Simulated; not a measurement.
Wanted: an absorber whose onset lies between 1.0 and 1.6 eV, as computed with an electronic-structure code, r2SCAN, independent particles, without spin-orbit coupling.

Which candidate fits best?
A. TePb (Fm-3m)
B. GaCuSe2 (I-42d)
C. HfO2 (P2_1/c)
D. BAs (F-43m)
E. BP (F-43m)

A. TePb: onset 1.23 eV, n(1550 nm) = 5.17, ε∞ 23.43; HfO2: onset 5.15 eV, n(1550 nm) = 2.17, ε∞ 4.69/4.70/4.46; BAs: onset 3.44 eV, n(1550 nm) = 3.08, ε∞ 9.31; BP: onset 3.60 eV, n(1550 nm) = 2.99, ε∞ 8.81; GaCuSe2: onset 0.86 eV, n(1550 nm) = 3.25, ε∞ 9.45/9.42. Onset means α over 10⁴ cm⁻¹ along the first axis, or the direct gap if that lies higher, at a semilocal gap, which is as a rule too small; an indirect gap lets a real crystal absorb weakly lower down.

Wall times in the study that this comes from, which may hold more runs than are used here, on shared hosts:

| run | level | formula | atoms | k-mesh | cutoff | dense mesh | hardware | wall time |
| --- | --- | --- | --- | --- | --- | --- | --- | --- |
| SCF and bands | PBE | HfO2 | 12 | 4×4×4 | 420 eV | – | 8 threads of Arm Neoverse V1 | 7.8 s |
| SCF and optical response | r2SCAN | HfO2 | 12 | 4×4×4 | 500 eV | 4×4×4 | 8 threads of Arm Neoverse V1 | 1.9 min |
| SCF and bands | PBE | TePb | 2 | 6×6×6 | 420 eV | – | 4 threads of Arm Neoverse V2 | 1 s |
| SCF and optical response | r2SCAN | TePb | 2 | 6×6×6 | 500 eV | 8×8×8 | 4 threads of Arm Neoverse V2 | 31 s |
| SCF and bands | PBE | BAs | 2 | 8×8×8 | 420 eV | – | 4 threads of Intel Xeon Platinum 8488C (Sapphire Rapids) | 6.6 s |
| SCF and optical response | r2SCAN | BAs | 2 | 8×8×8 | 500 eV | 10×10×10 | 4 threads of Intel Xeon Platinum 8488C (Sapphire Rapids) | 5.5 s |
| SCF and bands | PBE | BP | 2 | 8×8×8 | 420 eV | – | 2 threads of Arm Neoverse V1 | 1.6 s |
| SCF and optical response | r2SCAN | BP | 2 | 8×8×8 | 500 eV | 11×11×11 | 2 threads of Arm Neoverse V1 | 11 s |
| SCF and bands | PBE | GaCuSe2 | 8 | 6×6×6 | 420 eV | – | 4 threads of Intel Xeon Platinum 8488C (Sapphire Rapids) | 14 s |
| SCF and optical response | r2SCAN | GaCuSe2 | 8 | 6×6×6 | 500 eV | 6×6×6 | 4 threads of Intel Xeon Platinum 8488C (Sapphire Rapids) | 4.3 min |
